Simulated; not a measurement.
# Li5SbO5 (C2/m): Li_i (4-fold void), q = 0, part 2 of 2

How does the lattice of Li5SbO5 (C2/m) respond to Li_i (4-fold void) at charge 0, and which states lie at the filling edge? The model is a cell of 88 host atoms with 1 Li put in.

Plane-wave PAW DFT, PBEsol; relaxation and single points of a defect supercell.

So far: The structure; Relaxation, PBEsol.

## Step 3: Single point on the relaxed structure

Level of this step: plane-wave PAW DFT, PBEsol; single point of a neutral defect supercell on the structure relaxed with PBEsol.

The relaxed structure is kept and the sampling changed to a 2×2×2 shifted mesh. This run also reports how far each state near the gap is spread, and the spin density at the nuclei.

The sampling is now a 2×2×2 shifted mesh.

The input, q0_M1.point/input.yaml:

```yaml
crystal:
  checkpoint: "../q0_M1.relax.run"
  host: checkpoint
basis:
  ecutwfc: 420
  xc_grid: 2
hamiltonian:
  xc: pbesol
kpoints:
  mp_grid: { grid: [2, 2, 2], shift: [0.5, 0.5, 0.5] }
magnetization:
  spin_polarized: true
  initial_magnetization: 1
  spin_locking: { lock_magnetization: hard }
scf:
  occupations: { method: fermi_dirac, width: 0.01 }
  max_iter: 60
output:
  forces: true
  eigenvalues: true
  charged_corrections:
    epsilon: [3.28, 3.42, 3.24]
    static_epsilon: [[14.06, 0.0, 0.71], [0.0, 11.71, 0.0], [0.71, 0.0, 10.3]]
    defect_position: [0.275317, 0.275317, 0.25163]
  eigenstates: { localisation: true }
  populations: true
  efg: {}
checkpoint:
  read: "../q0_M1.relax.run"
  write: "../q0_M1.point.run"
  compress: false
  write_wavefunctions: false
  write_every: 100000
```

Started as:

```console
$ dft run input.yaml --threads 4 --pin off --max-ram 7536MiB --backend cpu --events-out ev --progress --plain --runs-dir out
```

Numbers of over 12 decimals in the logs are rounded to 6 here.

Log:

```text
[...]
crystal.checkpoint: the structure is that of <dir>, a `relax` run, at its step 18: its result, under pbesol at a charge of 0 e; 89 atoms read, 0 with a starting moment; crystal.structure_sha256 for this input is
Sb: output.efg is read without spin–orbit coupling, which moves field gradients at and beside such atoms by some per cent and up to a factor of two; PAW files take it under magnetization.noncollinear and magnetization.spin_orbit
[...]
Crystal: 89 atoms, lattice volume = 855.080 Å³
Basis set: ecut = 420 eV, 16739 PW (Γ), exchange–correlation on 144×144×160 points (8 copies of the dense FFT grid, shifted against one another)
Bands: 331, of which v1, the nominal top of the filled ones, is band 242 counted from 1 (241 counted from 0)
Symmetry: 1 space group operations
[...]
k-points: 4 of 8 (time reversal used)
[...]
Stability of the state it starts from, as read at its close in the collinear treatment: not read negative (Ritz values of 1 − χ₀K, real part plus size of imaginary part, from 1.0 to 1.2, by its mixing steps under no symmetry); [...]
Starting moments: Σ|m| = 1 μB on 89 of 89 sites; this step starts from the density that it was given
[...]
iter 1 solved again at ethr=2.72e-5 eV; its pass at ethr=3.10e-3 eV (dr2=1.31e-1 eV) is discarded
[...]
SCF iter  13: F=-82086.488710 eV  HF=-82086.488710 eV  |F-HF|=6.71e-8  |Δ(HF+E_count)|=   1.14e-8  Δρ=1.08e-6 (↑1.08e-6 ↓9.75e-7)  dr2=8.03e-8  dr2_m=2.20e-10  M=1.000 μB ∫|m|=1.075 μB  ethr=2.07e-11  ⟨swp⟩=14.5  Hψ=13709  notcnv=0
SCF 1 converged in 13 iterations: F = -82086.488710 eV  dr2 = 8.03e-8
[...]
SCF converged after 13 iterations
[...]
Magnetization: 1.0000 μB (242.0000 up, 241.0000 down)
Absolute magnetization: 1.0494 μB (∫|ρ↑−ρ↓|, with the PAW one-centre terms)
[...]
Per-site moments (μB) at R_I (Å): [(0.000858937, 0.805318), (0.000204369, 0.805026), (0.000320796, 0.829919), [... 86 left out ...]
Free energy (F): -82086.488710 eV
[...]
Internal energy: -82086.482318 eV  (E = F + TS)
E sigma→0 (E₀):  -82086.485514 eV
Entropy (-TS):   -0.006392 eV (-0.072 meV/atom)
Fermi energy:    8.528225 (↑ 8.813311, ↓ 6.639142) eV
[...]
--- Forces (eV/Å), atoms counted from 1 ---
  atom   1  Li    -0.02537363    -0.00238337     0.01776772
  atom   2  Li     0.00622947    -0.00031704     0.00430154
  atom   3  Li     0.00552571    -0.00028696     0.02975816
  [... 1 atom left out ...]
  atom   5  Li     0.05922309    -0.00724172     0.00220534
  [... 3 atoms left out ...]
  atom   9  O     -0.06395138     0.00213421    -0.06670357
  [... 14 atoms left out ...]
  atom  24  Li    -0.01221377     0.03188308     0.04476417
  [... 4 atoms left out ...]
  atom  29  O      0.03423195    -0.02102352    -0.02311886
  [... 2 atoms left out ...]
  atom  32  O     -0.10941654    -0.00728539    -0.19688185
  [... 13 atoms left out ...]
  atom  46  Li    -0.01249806    -0.02784448     0.02888344
  [... 4 atoms left out ...]
  atom  51  O      0.03169720     0.01883044    -0.01577201
  [... 2 atoms left out ...]
  atom  54  O     -0.05962648     0.02078827    -0.12538974
  [... 34 atoms left out ...]
  atom  89  Li     0.01315731    -0.02039548     0.00313155
  max |Σ_I F_I| component: 3.82e-5 eV/Å
--- PAW observables at the nuclei: V_zz in 10²¹ V/m², potentials from the cell's mean, atoms counted from 1 ---
  [... 4 lines on atoms farther from the defect left out ...]
  atom   3  Li V_zz =    +0.117717   η = 0.0473   by run symmetry: allowed
            electrostatic potential = -169.355071 V   contact ρ = 93.030574 e/Å³   contact ρ_s (e/Å³): all electrons +0.005364, valence +0.005247
  [... 2 lines on atoms farther from the defect left out ...]
  atom   5  Li V_zz =    +0.225923   η = 0.1213   by run symmetry: allowed
[...]
atom   9  O  V_zz =    +7.132497   η = 0.1139   by run symmetry: allowed
[...]
atom  24  Li V_zz =    +0.479808   η = 0.4249   by run symmetry: allowed
[...]
atom  29  O  V_zz =    +7.221338   η = 0.1917   by run symmetry: allowed
[...]
atom  32  O  V_zz =    +6.253402   η = 0.4449   by run symmetry: allowed
[...]
atom  46  Li V_zz =    +0.485021   η = 0.4363   by run symmetry: allowed
[...]
atom  51  O  V_zz =    +7.284576   η = 0.1859   by run symmetry: allowed
[...]
atom  54  O  V_zz =    +6.144985   η = 0.4519   by run symmetry: allowed
[...]
atom  89  Li V_zz =    -0.180932   η = 0.7355   by run symmetry: allowed
[...]
--- Band table (eV; the first three rows and the last of 8) ---
[...]
[... further k-points left out ...]
--- Löwdin populations: 89 sites ---
  site symbol       q [e]    m [muB]
     0     Li      2.2635     0.0039
     1     Li      2.2499     0.0037
     2     Li      2.2681     0.0025
  [... 1 atom left out ...]
     4     Li      2.2738     0.0039
  [... 3 atoms left out ...]
     8      O      7.0682     0.0058
  [... 14 atoms left out ...]
    23     Li      2.2601     0.0076
  [... 4 atoms left out ...]
    28      O      7.0850     0.0080
  [... 2 atoms left out ...]
    31      O      7.0746     0.0392
  [... 13 atoms left out ...]
    45     Li      2.2615     0.0084
  [... 4 atoms left out ...]
    50      O      7.0824     0.0084
  [... 2 atoms left out ...]
    53      O      7.0769     0.0462
  [... 34 atoms left out ...]
    88     Li      2.2578     0.0079
  spilling = 0.009602 (of n_electrons = 483.000000)
```

Run time: 13 min. Hardware: 4 threads of AMD EPYC 7571, shared host; peak memory 5.8 GiB.

Under PBEsol at a 2×2×2 shifted mesh the largest force component on this structure is 0.20 eV/Å, so it isn't at rest in these settings.

States next to the filling edge at the first k-point, on the run's own zero (eigenstates.tsv). The participation number counts the atoms that a state is spread over, of 89; bands count from 0.

```csv
spin,band,energy (eV),occupation,participation,largest share on,share
down,235,4.917,1.00,12.8,O52,0.13
down,236,4.936,1.00,37.4,O29,0.05
down,237,4.943,1.00,24.9,O19,0.08
down,238,4.959,1.00,12.6,O19,0.13
down,239,4.969,1.00,23.6,O41,0.08
down,240,4.996,1.00,15.7,O63,0.14
down,241,8.407,0.00,25.7,Sb50,0.10
down,242,8.869,0.00,50.5,Sb17,0.06
down,243,9.016,0.00,29.9,Sb6,0.08
down,244,9.283,0.00,31.7,Sb17,0.08
down,245,9.932,0.00,16.1,Li24,0.13
up,237,4.934,1.00,18.7,O85,0.10
up,238,4.951,1.00,18.5,O19,0.10
up,239,4.955,1.00,24.3,O65,0.08
up,240,4.989,1.00,14.3,O63,0.15
up,241,8.283,1.00,21.6,Sb50,0.11
up,242,8.820,0.33,52.4,Sb17,0.05
up,243,8.983,0.00,30.4,Sb6,0.08
up,244,9.256,0.00,30.7,Sb17,0.08
up,245,9.843,0.00,15.3,Li24,0.13
up,246,10.006,0.00,28.8,Li68,0.10
up,247,10.149,0.00,28.9,O74,0.08
```

Valence electrons by atom (Löwdin), nearest atoms first, with the excess over far atoms of the same element, which can also hold differences between inequivalent host sites (the log counts sites from 0):

```csv
atom,distance from the centre (Å),electrons,excess
Li89,1.14,2.258,-0.003
Li3,2.07,2.268,0.008
Li24,2.19,2.260,0.000
Li46,2.20,2.261,0.001
Li5,2.34,2.274,0.013
O32,2.36,7.075,0.023
O54,2.37,7.077,0.025
O9,2.70,7.068,0.017
```

The largest moments in the atoms' spheres: Sb50 0.05, O54 0.04, O62 0.04, O33 0.04, O42 0.04, Sb28 0.04 μB.

Isotropic hyperfine couplings from the contact spin densities (Fermi contact term with core polarisation, no dipolar part), the largest:

```csv
atom,isotope,distance from the centre (Å),contact spin density (e/Å³),A (MHz)
Sb50,121Sb,3.48,34.1,5437.3
Sb28,121Sb,3.48,27.5,4382.6
Sb6,121Sb,5.22,7.29,1163.8
Sb72,121Sb,6.00,6.20,988.8
Sb61,121Sb,3.69,5.41,863.0
Sb39,121Sb,3.69,5.15,821.5
Sb17,121Sb,5.94,3.58,571.7
Sb83,121Sb,4.39,3.08,491.4
O74,17O,4.66,1.84,-165.6
O54,17O,2.37,0.527,-47.3
```

## Step 4: Summary of results

- charge: 0
- total moment: 1.00 μB, locked in the input
- energy gained in the first finished relaxation of this state as set up: 2.95 eV, from the start as set up
- largest displacement from the places given at the start: 1.13 Å
- neighbours of Li89: O 1.95, O 2.05, O 2.05, Li 2.08, Li 2.27, O 2.40, O 2.43 Å
- states at the filling edge: filled in part
- largest moment in an atom's sphere: 0.05 μB on Sb50

In words: At charge 0 the cell relaxes by 2.95 eV from its start (a figure that depends in part on that start) in its first finished relaxation; after the last one (PBEsol) atoms stand up to 1.13 Å from the places given at the start. The energy fell by 2.952 eV from the randomly displaced start; against the sites as typed, Li89 ends farthest off, by 1.13 Å, once the mean shift is taken out. Li89 ends 1.14 Å from where it was put, so the defect's name tells the start alone. Under PBEsol at a 2×2×2 shifted mesh, some levels at the filling edge are filled in part, under a smearing of 0.01 eV. Under PBEsol the spin or a carrier reads as spread out; as far as it is, those hyperfine couplings shrink as the cell grows and aren't those of a centre alone. Limits: the images are only 8.1 Å apart; PBEsol makes the gap too small and tends to spread out bound carriers; spin–orbit coupling, which can matter with heavy atoms, is left out; force components of up to 0.20 eV/Å remain in a run at the final settings.

[Logs are printed without paths, hosts, clocks, repeated set-up lines and the standing remarks that a program may print on its own settings, such as how far it seeks lower states.]

[Hosts, paths, dates, database ids (printed as entryN), source tags and the programs' standing remarks are cut or masked in the printed files.]

[A defect's name tells the site on which it was built; relaxed atoms can leave that site.]

[For some hosts the program warned that the k-mesh of the response run may be too coarse for force constants and the static dielectric constant; such warnings are not shown here.]
